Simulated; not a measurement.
# Quasiparticle gap of As2S3 (layers cut from the bulk crystal)

How far does one-shot GW move the PBE gap of As2S3 (layers cut from the bulk crystal)?

Calculated with an electronic-structure code; PBE, then G0W0 on it, plane waves, PAW.

## Step 1: The structure

The cell holds 10 atoms: 6 S and 4 As. Its edges and angles: a = 11.400 Å, b = 4.238 Å, c = 28.500 Å, α = 90.0°, β = 90.0°, γ = 90.0°. It derives from As2S3. Vacuum lies along c.

As a file:

```cif
data_structure
_symmetry_space_group_name_H-M 'P 1'
_symmetry_Int_Tables_number 1
_cell_length_a 11.3999
_cell_length_b 4.2380
_cell_length_c 28.5000
_cell_angle_alpha 90.000
_cell_angle_beta 90.000
_cell_angle_gamma 90.016
_cell_volume 1376.92
loop_
_atom_site_label
_atom_site_type_symbol
_atom_site_fract_x
_atom_site_fract_y
_atom_site_fract_z
_atom_site_occupancy
S1 S 0.84111 0.48870 0.45322 1
S2 S 0.40799 0.48877 0.45317 1
As3 As 0.98330 0.13562 0.47635 1
As4 As 0.26574 0.13568 0.47631 1
S5 S 0.62456 0.95060 0.48910 1
S6 S 0.12456 0.45060 0.51090 1
As7 As 0.76574 0.63568 0.52369 1
As8 As 0.48330 0.63562 0.52365 1
S9 S 0.90799 0.98877 0.54683 1
S10 S 0.34111 0.98870 0.54678 1
```

The structure was relaxed with PBE-D3(BJ). The runs that relaxed it are not among those shown. The Coulomb interaction is cut off across the vacuum.

## Step 2: The PBE band structure

Levels along a band path and on the mesh show where this functional puts the band edges.

This step: DFT, PBE, plane waves, PAW; PAW set soft_1.

The input, input.yaml:

```yaml
crystal:
  lattice:
    - [11.3996510795, -0.0691306813, 0.0]
    - [0.0245400751, 4.2379591174, 0.0]
    - [0.0, 0.0, 28.5]
  atoms:
    - { symbol: S, position: [0.841108128, 0.4887021618, 0.4532245539] }
    - { symbol: S, position: [0.4079922108, 0.4887692093, 0.4531741895] }
    - { symbol: As, position: [0.9832958813, 0.1356161362, 0.4763488032] }
    - { symbol: As, position: [0.2657356558, 0.1356790648, 0.4763137362] }
    - { symbol: S, position: [0.624558124, 0.9506034279, 0.4891016343] }
    - { symbol: S, position: [0.124558124, 0.4506034279, 0.5108983657] }
    - { symbol: As, position: [0.7657356558, 0.6356790648, 0.5236862638] }
    - { symbol: As, position: [0.4832958813, 0.6356161362, 0.5236511968] }
    - { symbol: S, position: [0.9079922108, 0.9887692093, 0.5468258105] }
    - { symbol: S, position: [0.341108128, 0.9887021618, 0.5467754461] }
  periodic: [true, true, false]
kpoints:
  mp_grid: { grid: [2, 4, 1] }
  band_path:
    path: [[0, 0, 0], [0.5, 0, 0], [0.5, 0.5, 0], [0, 0.5, 0], [0, 0, 0]]
    npoints: 10
hamiltonian:
  xc: pbe
  pseudopotentials: { kind: paw, paw: { folder: soft_1 } }
scf:
  occupations: { method: fermi_dirac, width: 0.02 }
  n_extra_bands: 7
output:
  eigenvalues: true
  write_density: true
  write_potential: true
  elf: true
  volumetric_format: npy
```

Command:

```bash
$ dft run input.yaml --threads 8 --pin off --max-ram 17510MiB --backend cpu --events-out ev --progress --plain --runs-dir out
```

Numbers of over 12 decimals in the logs are rounded to 6 here.

Output:

```text
scf.n_extra_bands = 7 over 48 filled bands (N_el = 96.0): the run solves 55 bands
Engine: dft, x86_64-unknown-linux-gnu
Pseudopotentials: kind: paw
Pseudopotential: S, paw, valence charge 6, recommended cutoff 420 eV (normal), soft_1/S.paw
Pseudopotential: As, paw, valence charge 15, recommended cutoff 420 eV (normal), soft_1/As.paw
Functional definition: PBE
  parameter kappa = 0.804
  parameter beta = 0.066725
  exchange = pbe_x(kappa = kappa, mu = beta*pi^2/3)
  correlation = pbe_c(beta = beta)
Crystal: 10 atoms, lattice volume = 1376.919 Å³
Basis set: ecut = 420 eV, 26895 PW (Γ)
Bands: 55, of which v1, the nominal top of the filled ones, is band 48 counted from 1 (47 counted from 0)
Symmetry: 2 space group operations
Space group: Pc (ITA 7), of the structure as read, at distance tolerance 1.1e-4 Å
k-points: 6 of 8 (time reversal used)
Non-local potential: S, projectors of the file, l = 0: 2, l = 1: 2, l = 2: 1
Non-local potential: As, projectors of the file, l = 0: 2, l = 1: 2, l = 2: 3, l = 3: 1
PAW form: soft (Blöchl's): semilocal exchange-correlation on the pseudo side does not see the compensation charge
PAW one-centre angular grid: S, 110 points (default); XC on 64 Gauss nodes
PAW one-centre angular grid: As, 590 points (default); XC on 64 Gauss nodes
Initial density: superposition of atomic densities (neutral atoms: chi_scale 0, normalization atom)
Initial wavefunctions: pseudopotential atomic-orbital guess
Functional: x = pbe(κ = 0.804, μ = 0.219515), c = pbe(β = 0.066725)
SCF iter   1: F=—  HF=-24839.567168 eV  |F-HF|=—  |Δ(HF+E_count)|=         —  Δρ=1.68e-2  dr2=5.61e0  ethr=3.10e-3  ⟨swp⟩=11.0  Hψ=1734  notcnv=0
preconditioner: auto → Resta (q_TF=auto, 1.750 Å⁻¹)  ε∞=1.7  [insulator: Δε(μ)=2.569 eV  Ē_g=8.941 eV  σ=0.020 eV  W_gap=1.00  n_scr=126 (ndim 8)  ℏωp=7.5 eV  f_vac=0.784  D(μ)=0.00/eV (n_scr^D=0)  ε∞_Penn≈1.7  vacuum switching on, ρ_ref=5.8e-3 e/Å³]
SCF iter   2: F=—  HF=-24838.385124 eV  |F-HF|=—  |Δ(HF+E_count)|=    1.18e0  Δρ=8.14e-3  dr2=1.02e0  ethr=3.10e-3  ⟨swp⟩=3.8  Hψ=626  notcnv=0  defer=10
SCF iter   3: F=—  HF=-24838.197089 eV  |F-HF|=—  |Δ(HF+E_count)|=   1.88e-1  Δρ=4.07e-3  dr2=1.65e-1  ethr=1.06e-3  ⟨swp⟩=3.7  Hψ=642  notcnv=0  defer=10
SCF iter   4: F=—  HF=-24838.183082 eV  |F-HF|=—  |Δ(HF+E_count)|=   1.40e-2  Δρ=1.25e-3  dr2=1.55e-2  ethr=1.71e-4  ⟨swp⟩=3.0  Hψ=567  notcnv=0  defer=10
SCF iter   5: F=—  HF=-24838.183206 eV  |F-HF|=—  |Δ(HF+E_count)|=   1.24e-4  Δρ=2.72e-4  dr2=1.64e-3  ethr=1.61e-5  ⟨swp⟩=3.0  Hψ=661  notcnv=0  defer=10
SCF iter   6: F=—  HF=-24838.182984 eV  |F-HF|=—  |Δ(HF+E_count)|=   2.22e-4  Δρ=8.34e-5  dr2=6.71e-5  ethr=1.71e-6  ⟨swp⟩=2.5  Hψ=497  notcnv=0  defer=10
SCF iter   7: F=—  HF=-24838.183054 eV  |F-HF|=—  |Δ(HF+E_count)|=   7.00e-5  Δρ=2.88e-5  dr2=7.99e-6  ethr=6.99e-8  ⟨swp⟩=2.7  Hψ=649  notcnv=0  defer=10
SCF iter   8: F=—  HF=-24838.183053 eV  |F-HF|=—  |Δ(HF+E_count)|=   6.79e-7  Δρ=5.83e-6  dr2=4.77e-7  ethr=8.32e-9  ⟨swp⟩=3.0  Hψ=701  notcnv=0  defer=10
SCF iter   9: F=-24838.183054 eV  HF=-24838.183054 eV  |F-HF|=4.74e-8  |Δ(HF+E_count)|=   9.03e-8  Δρ=1.89e-6  dr2=8.53e-8  ethr=1.04e-10  ⟨swp⟩=15.8  Hψ=1468  notcnv=0
SCF 1 converged in 9 iterations: F = -24838.183054 eV  dr2 = 8.53e-8
  greatest PAW one-centre occupation: 0.999 electrons in one spin orbital (limit 2), on the As atom at site 2 (counted from 0), in its partial waves of l = 2
NSCF: frozen V_eff on 41 k-points
WARN: The output density's exchange-correlation potential varies sharply where the density is thin. Do not read a vacuum level from v_tot or v_xc, or from such a field of the output density. On a cell that repeats whose density bears no net charge and no dipole along the vacuum's axis use v_es (v_loc + v_h of the components); under efield.dipole_correction with no amplitude use v_es + v_field, which holds any externa [...]
SCF converged after 9 iterations
Free energy (F): -24838.183054 eV
Harris-Foulkes:  -24838.183054 eV  (|F-HF|=4.74e-8)
Internal energy: -24838.183054 eV  (E = F + TS)
E sigma→0 (E₀):  -24838.183054 eV
Fermi energy:    -4.786590 eV
--- Per-component energies (eV) ---
  E_band       = -2286.966780
  E_kinetic    = 1010.214212
  E_local      = -113668.395720  (includes V_loc(G=0)·N_el)
  E_nonlocal   = -1360.288883
  E_hartree    = 56511.689288
  E_xc         = -808.113523
  E_vxc        = -781.396714  (∫ρ·V_xc dr)
  E_paw        = -11706.540691  (= ΣΔE_a)
  E_vpaw       = -510.495990  (= ΣTr[D̂ρ^β])
  E_aug_tail   = -0.000028  (compensation charges beyond the density's cutoff)
  E_ewald      = 45183.252292
  E_smearing   = -0.000000  (= −TS)
  E_closure    = 0.000000  (closes the sum)
  Σ components = -24838.183054   (vs F -24838.183054, Δ=0.00e0)
--- Band table (eV; the first three rows and the last of 6) ---
  k-point 0: bands = [... 44 lower, -6.4092, -6.3127, -6.1729, -6.0495, -3.7771, -3.2879, -3.0576, -3.0403, ... 3 higher]
  k-point 1: bands = [... 44 lower, -6.3610, -6.2815, -6.2497, -5.8109, -3.4470, -3.3352, -2.7530, -2.5714, ... 3 higher]
  k-point 2: bands = [... 44 lower, -6.4349, -6.4349, -6.2849, -6.2849, -2.8499, -2.8499, -1.9895, -1.9895, ... 3 higher]
  k-point 5: bands = [... 44 lower, -6.3596, -6.3592, -5.8713, -5.8688, -2.8786, -2.8773, -2.4055, -2.4054, ... 3 higher]
```

Wall time 24 s (8 threads of AMD EPYC 7B13 (Zen 3), shared host); peak memory 4.4 GiB; 3 min of CPU time.

Numbers from this step:

| Quantity | Value |
| --- | --- |
| filled bands | 48 |
| gap | 2.034 eV |
| valence top at | k = (0.000, 0.250, 0.000) |
| conduction bottom at | Γ |
| least direct gap | 2.272 eV |
| cell height | 28.50 Å |
| thickness between outer atoms | 2.669 Å |
| ionisation potential (top face) | 5.811 eV |
| electron affinity (top face) | 3.777 eV |

Over mesh and path the gap is 2.034 eV, from k = (0.000, 0.250, 0.000) to k = Γ. The least direct gap found is 2.272 eV, at k = Γ. The program's warnings for this run: xc potential rough in thin density.

Electronic bands along the path, in eV, zero at the top of the highest nominally filled band:

```tsv
point	band 45	band 46	band 47	band 48	band 49	band 50	band 51	band 52
Γ	-0.60	-0.50	-0.36	-0.24	2.03	2.52	2.75	2.77
halfway	-0.62	-0.62	-0.24	-0.20	2.11	2.56	2.63	2.72
X	-0.64	-0.64	-0.17	-0.17	2.34	2.34	2.65	2.65
halfway	-0.45	-0.45	-0.24	-0.24	2.66	2.66	3.22	3.22
S	-0.55	-0.55	-0.06	-0.06	2.93	2.93	3.41	3.41
halfway	-0.70	-0.70	-0.22	-0.21	2.96	2.96	3.52	3.52
Y	-0.62	-0.62	-0.47	-0.47	2.96	2.96	3.82	3.82
halfway	-0.55	-0.47	-0.44	0.00	2.36	2.48	3.06	3.24
Γ	-0.60	-0.50	-0.36	-0.24	2.03	2.52	2.75	2.77
```

Electrostatic potential energy in the ca plane at fractional y = 0.451, with atoms of S within 0.2 Å of it. With pseudopotentials it is smooth inside the atoms' cores, unlike the true potential.

Ten even steps from '0' (-25 eV) to '9' (0 eV), each cell a mean:
```
99999999999999999999887788899999999999999999
99999999999999999998655788999999999999999999
99999999999999999984000378889999999999999999
99999999999999999971000057667899999999999999
99999999999999999984000264214789999999999999
99999999999999999998645663002689999999999999
99999999999999999999998875325799999999999999
99999999999999999999999988778899999999999999
99999999999999999999999999889999999999999999
99999999999999999999999998888999999999999999
99999999999999999999999987667899999999999999
99999999999999999999888874113789999999999999
99999999999999999996312563002789999999999999
99999999999999999972000156435899999999999999
99999999999999999972000167778899999999999999
99999999999999999986211578899999999999999999
99999999999999999998877788999999999999999999
99999999999999999999888788899999999999999999
99999999999999999999988876679999999999999999
99999999999999999999998730026999999999999999
99999999999999999999998500003899999999999999
99999999999999999999998500004899999999999999
99999999999999999999998752247999999999999999
99999999999999999999988877889999999999999999
```
Columns run along c (16.0 Å, from fractional 0.18 to 0.75 of the cell; values clipped at the 3rd and 97th percentile), rows up along a (11.4 Å). Atoms in or near the plane, at fractional coordinates: S at (0.45, 0.84), S at (0.45, 0.41), S at (0.51, 0.12).

Valence density in the ca plane at fractional y = 0.451, with atoms of S within 0.2 Å of it. It is the smooth field of the valence electrons, not physical close to the nuclei.

Values in units of 1e-1 e/Å³, 13 rows by 16 columns, each cell a mean:
```
0.0 0.0 0.0 0.0 0.0 0.0 0.3 2.4 2.8 0.8 0.3 0.1 0.0 0.0 0.0 0.0
0.0 0.0 0.0 0.0 0.0 0.0 1.4 7.9 7.3 1.6 0.8 0.2 0.0 0.0 0.0 0.0
0.0 0.0 0.0 0.0 0.0 0.0 1.3 8.5 7.6 4.9 3.5 0.4 0.0 0.0 0.0 0.0
0.0 0.0 0.0 0.0 0.0 0.0 0.2 1.5 1.7 3.8 3.3 0.4 0.0 0.0 0.0 0.0
0.0 0.0 0.0 0.0 0.0 0.0 0.0 0.1 0.3 0.8 0.7 0.1 0.0 0.0 0.0 0.0
0.0 0.0 0.0 0.0 0.0 0.0 0.1 0.3 0.6 1.7 1.6 0.2 0.0 0.0 0.0 0.0
0.0 0.0 0.0 0.0 0.0 0.0 0.6 4.8 4.4 5.3 4.3 0.4 0.0 0.0 0.0 0.0
0.0 0.0 0.0 0.0 0.0 0.0 1.7 8.6 8.1 3.2 1.9 0.3 0.0 0.0 0.0 0.0
0.0 0.0 0.0 0.0 0.0 0.0 0.8 6.0 5.4 1.0 0.4 0.1 0.0 0.0 0.0 0.0
0.0 0.0 0.0 0.0 0.0 0.0 0.1 0.9 1.9 1.4 0.4 0.1 0.0 0.0 0.0 0.0
0.0 0.0 0.0 0.0 0.0 0.0 0.0 0.3 3.7 7.9 3.1 0.1 0.0 0.0 0.0 0.0
0.0 0.0 0.0 0.0 0.0 0.0 0.0 0.3 5.2 8.1 5.3 0.2 0.0 0.0 0.0 0.0
0.0 0.0 0.0 0.0 0.0 0.0 0.0 0.4 2.4 4.3 1.3 0.1 0.0 0.0 0.0 0.0
```
Columns run along c (16.0 Å, from fractional 0.18 to 0.75 of the cell), rows up along a (11.4 Å). Atoms in or near the plane, at fractional coordinates: S at (0.45, 0.84), S at (0.45, 0.41), S at (0.51, 0.12).

## Step 3: The quasiparticle correction

G0W0 replaces the xc potential by a self-energy built once from the orbitals of the start. Levels are corrected in the window of bands that the input names, at points of the mesh.

This step: G0W0 on PBE, plane waves, PAW; PAW set soft_1.

Edit input.yaml of step 2 so:

```diff
@@ -19,5 +19,2 @@
   mp_grid: { grid: [2, 4, 1] }
-  band_path:
-    path: [[0, 0, 0], [0.5, 0, 0], [0.5, 0.5, 0], [0, 0.5, 0], [0, 0, 0]]
-    npoints: 10
 hamiltonian:
@@ -26,9 +23,9 @@
 scf:
-  occupations: { method: fermi_dirac, width: 0.02 }
-  n_extra_bands: 7
-output:
-  eigenvalues: true
-  write_density: true
-  write_potential: true
-  elf: true
-  volumetric_format: npy
+  occupations: { method: fixed }
+  convergence: { dr2_threshold: 1.0e-10 }
+gw:
+  n_empty_bands: 1105
+  ecut_chi: 50.0
+  qp_bands: [v3, c3]
+  qp_kpoints: band_edges
+  screening: { model: contour_deformation }
```

Output:

```text
[...]
Crystal: 10 atoms, lattice volume = 1376.919 Å³
Basis set: ecut = 420 eV, 26895 PW (Γ)
Bands: 58, of which v1, the nominal top of the filled ones, is band 48 counted from 1 (47 counted from 0)
Symmetry: 2 space group operations
[...]
k-points: 6 of 8 (time reversal used)
[...]
SCF iter   1: F=—  HF=-24839.558816 eV  |F-HF|=—  |Δ(HF+E_count)|=         —  Δρ=1.67e-2  dr2=5.54e0  ethr=3.10e-3  ⟨swp⟩=7.5  Hψ=1528  notcnv=0  defer=47
[...]
SCF iter  13: F=-24838.183054 eV  HF=-24838.183054 eV  |F-HF|=1.93e-10  |Δ(HF+E_count)|=  8.37e-11  Δρ=3.35e-8  dr2=2.60e-11  ethr=1.00e-12  ⟨swp⟩=19.2  Hψ=1588  notcnv=0
SCF 1 converged in 13 iterations: F = -24838.183054 eV  dr2 = 2.60e-11
[...]
NSCF: frozen V_eff on 6 k-points
WARN: eigensolver did not converge (k=5): 2 band(s) unlocked after 6 eigensolves, warm-restarted (20 sweeps on the last) at ethr=1.32e-11 eV (storage-precision floor; scheduled 1.00e-12 eV) (lowest unlocked band 1156, counted from 0; max residual 7.98e-5 eV among the unlocked bands, 7.98e-5 eV over every band; other slots of this pass that fall short are told together in one closing line; warning suppressed until the next SCF loop or pass starts)
G₀W₀ screening: q 1/6
[... further progress lines ...]
[...]
SCF converged after 13 iterations
Free energy (F): -24838.183054 eV
[...]
Internal energy: -24838.183054 eV  (E = F + TS)
E sigma→0 (E₀):  -24838.183054 eV
Fermi energy:    -5.810982 eV
[...]
--- Band table (eV; the first three rows and the last of 6) ---
  k-point 0: bands = [... 44 lower, -6.4092, -6.3128, -6.1730, -6.0496, -3.7772, -3.2880, -3.0576, -3.0403, ... 6 higher]
  k-point 1: bands = [... 44 lower, -6.3610, -6.2815, -6.2498, -5.8110, -3.4470, -3.3353, -2.7530, -2.5715, ... 6 higher]
  k-point 2: bands = [... 44 lower, -6.4350, -6.4350, -6.2849, -6.2849, -2.8500, -2.8500, -1.9895, -1.9895, ... 6 higher]
  k-point 5: bands = [... 44 lower, -6.3596, -6.3593, -5.8714, -5.8688, -2.8786, -2.8773, -2.4056, -2.4054, ... 6 higher]
--- G₀W₀: contour deformation, 6 samples at zero and on the imaginary axis and 1 off it, 8 q-points, 1105 empty bands' worth ---
  eigenvalues of the whole cell's RPA ε∞ on this k-mesh (on a slab, of 1 + 4πα/V) = 1.1338, 2.1155, 2.3076; static W/v taken at q = 0 is 0.641753
  band pass: the eigensolver left bands unlocked in 1 slot; of largest residual, k=5: 1 band unlocked, the lowest band 1157 (counted from 1), max residual 7.98e-5 eV over all its bands; `*` marks the rows of those k-points, and any row can be off: every row's sums read bands of every k-point
  bands read: the sum over 1153 bands ends inside a degenerate multiplet in 2 slots, whose members it reads at an even weight; the widest, k=2: bands 1153 to 1154 (counted from 1) at 1/2 each
  gw.qp_kpoints: band_edges: 6 of 6 stored k-points solved, in 1 pass; an edge of the gap read off the rows below is read off those points alone
    ik  band        ε_KS         Σx   Σc(E_QP)       V_xc       Z   E_QP_lin       E_QP  E_QP is
     0    46     -6.3128   -17.7252     1.9172   -15.3234  0.7321    -6.8037    -6.7974  root
     0    47     -6.1730   -17.5588     2.3992   -14.5637  0.7220    -6.7797    -6.7688  root
     0    48     -6.0496   -17.0931     1.9522   -14.5708  0.7333    -6.6284    -6.6195  root
     0    49     -3.7772    -7.9700    -3.0252   -11.8862  0.7675    -2.8662    -2.8861  root
     0    50     -3.2880    -9.0956    -3.0893   -13.0626  0.7610    -2.3917    -2.4102  root
     0    51     -3.0576    -9.9637    -3.1462   -14.1216  0.7549    -2.0186    -2.0459  root
     1    46     -6.2815   -17.8925     2.4582   -14.8806  0.7211    -6.8444    -6.8352  root
     1    47     -6.2498   -17.7031     2.1362   -15.0258  0.7273    -6.7991    -6.7908  root
     1    48     -5.8110   -17.7032     1.9343   -15.2701  0.7346    -6.3161    -6.3098  root
     1    49     -3.4470    -8.2668    -3.1162   -12.3259  0.7638    -2.4801    -2.5040  root
     1    50     -3.3353    -9.7058    -3.2076   -13.9150  0.7616    -2.3086    -2.3337  root
     1    51     -2.7530    -8.7558    -3.3519   -13.0772  0.7559    -1.7556    -1.7836  root
     2    46     -6.4350   -17.2281     2.1793   -14.4623  0.7251    -7.0317    -7.0213  root
     2    47     -6.2849   -17.2999     2.1895   -14.5275  0.7258    -6.8779    -6.8678  root
     2    48     -6.2849   -17.2999     2.1895   -14.5275  0.7258    -6.8779    -6.8678  root
     2    49     -2.8500    -9.5456    -3.2496   -13.8302  0.7539    -1.7835    -1.8149  root
     2    50     -2.8500    -9.5456    -3.2496   -13.8302  0.7539    -1.7835    -1.8149  root
     2    51     -1.9895    -9.2561    -3.4276   -13.6625  0.7437    -0.9775    -1.0108  root
     3    46     -6.4496   -17.6279     2.4148   -14.6141  0.7208    -7.0598    -7.0486  root
     3    47     -5.9787   -17.4934     2.0583   -14.8916  0.7310    -6.5303    -6.5223  root
     3    48     -5.9787   -17.4934     2.0583   -14.8916  0.7310    -6.5303    -6.5223  root
     3    49     -3.4757    -8.0624    -3.1279   -12.1058  0.7643    -2.5378    -2.5602  root
     3    50     -3.4757    -8.0624    -3.1279   -12.1058  0.7643    -2.5378    -2.5602  root
     3    51     -3.1621    -9.3385    -3.2048   -13.5028  0.7585    -2.1789    -2.2026  root
     4    46     -6.2637   -17.4713     2.1091   -14.8053  0.7290    -6.8292    -6.8205  root
     4    47     -6.0526   -17.4869     2.0977   -14.8431  0.7296    -6.6070    -6.5987  root
     4    48     -6.0523   -17.4870     2.0973   -14.8438  0.7296    -6.6065    -6.5983  root
     4    49     -3.1516    -8.6419    -3.2333   -12.8672  0.7592    -2.1316    -2.1596  root
     4    50     -3.1513    -8.6406    -3.2333   -12.8659  0.7592    -2.1313    -2.1594  root
     4    51     -2.5932    -9.6061    -3.3443   -13.9427  0.7497    -1.5717    -1.6008  root
     5    46     -6.3593   -17.6668     2.1041   -15.0517  0.7291    -6.8775    -6.8703  root *
     5    47     -5.8714   -17.7351     1.9991   -15.2215  0.7340    -6.3928    -6.3860  root *
     5    48     -5.8688   -17.7359     1.9979   -15.2240  0.7340    -6.3896    -6.3828  root *
     5    49     -2.8786   -10.0753    -3.3341   -14.4810  0.7556    -1.7749    -1.8071  root *
     5    50     -2.8773   -10.0757    -3.3343   -14.4817  0.7556    -1.7735    -1.8056  root *
     5    51     -2.4056    -8.4064    -3.4235   -12.8059  0.7499    -1.3973    -1.4296  root *
```

It took 17 min on 8 threads; peak memory 12 GiB; 2.1 h of CPU time.

This step gave:

| Item | Value |
| --- | --- |
| bands summed | 1153 |
| plane waves in the screening matrix | 1117 |
| q-points in the mesh | 8 |
| G0W0 gap over the corrected points | 3.424 eV |
| k of the valence top | 0, 0.25, 0 |
| k of the conduction bottom | 0, 0, 0 |
| starting gap on the mesh | 2.034 eV |
| Z at the valence top | 0.7346 |
| Z at the conduction bottom | 0.7675 |
| least direct G0W0 gap over the corrected points | 3.733 eV |

Over all 6 irreducible mesh points the G0W0 gap is 3.424 eV, from k = (0.000, 0.250, 0.000) to k = Γ. The PBE gap of this run on the mesh is 2.034 eV. The two states that bound the G0W0 gap lie that far apart at the start, so the correction of the gap is 3.424 − 2.034 = +1.390 eV. The program's warnings for this run: eigensolver not converged.

Labels follow the order of the start: v1 is the top filled band, c1 the lowest empty one; levels that stay degenerate share a row, the window can cut a multiplet, doubted levels are not marked in this list, bands outside the window were not corrected, and the list may be a part of the corrected levels. The levels before and after the correction (eV, zero at the valence-band top of each column):

```tsv
	conduction bottom	valence top
Kohn-Sham	2.03	0.00
G0W0	3.42	0.00
```

```tsv
	level	occupation	energy (eV)
Kohn-Sham	Γ v3	2	-0.502
Kohn-Sham	Γ v2	2	-0.362
Kohn-Sham	Γ v1	2	-0.239
Kohn-Sham	Γ c1	0	2.034
Kohn-Sham	Γ c2	0	2.523
Kohn-Sham	Γ c3	0	2.753
Kohn-Sham	(0 0.25 0) v3	2	-0.471
Kohn-Sham	(0 0.25 0) v2	2	-0.439
Kohn-Sham	(0 0.25 0) v1	2	0.000
Kohn-Sham	(0 0.25 0) c1	0	2.364
Kohn-Sham	(0 0.25 0) c2	0	2.476
Kohn-Sham	(0 0.25 0) c3	0	3.058
G0W0	Γ v3	2	-0.488
G0W0	Γ v2	2	-0.459
G0W0	Γ v1	2	-0.310
G0W0	Γ c1	0	3.424
G0W0	Γ c2	0	3.900
G0W0	Γ c3	0	4.264
G0W0	(0 0.25 0) v3	2	-0.525
G0W0	(0 0.25 0) v2	2	-0.481
G0W0	(0 0.25 0) v1	2	0.000
G0W0	(0 0.25 0) c1	0	3.806
G0W0	(0 0.25 0) c2	0	3.976
G0W0	(0 0.25 0) c3	0	4.526
```

The parts of the quasiparticle energy for the two states that bound the G0W0 gap, in eV on the run's own scale (QP = start + Σx + Σc − Vxc, with Σc at the quasiparticle energy):

```tsv
edge	k	band	start	Σx	Σc	Vxc	Z	QP
valence top	(0.000, 0.250, 0.000)	48	−5.811	−17.703	1.934	−15.270	0.735	−6.310
conduction bottom	Γ	49	−3.777	−7.970	−3.025	−11.886	0.767	−2.886
```

(Part 1 of 2 ends here.)

[Paths, hosts, dates, memory and timing lines, banners, echoed tables and standing remarks are left out of the program output.]

[Logs are printed without paths, hosts, clocks, repeated set-up lines and the standing remarks that a program may print on its own settings, such as how far it seeks lower states.]

[Runs of the session that timed out or met a known fault of the program may be left out.]

[Cells called generated may have been cut or substituted from an entry of the Crystallography Open Database or the Materials Project.]

[Hosts, paths, dates, database ids (printed as entryN), source tags and the programs' standing remarks are cut or masked in the printed files.]
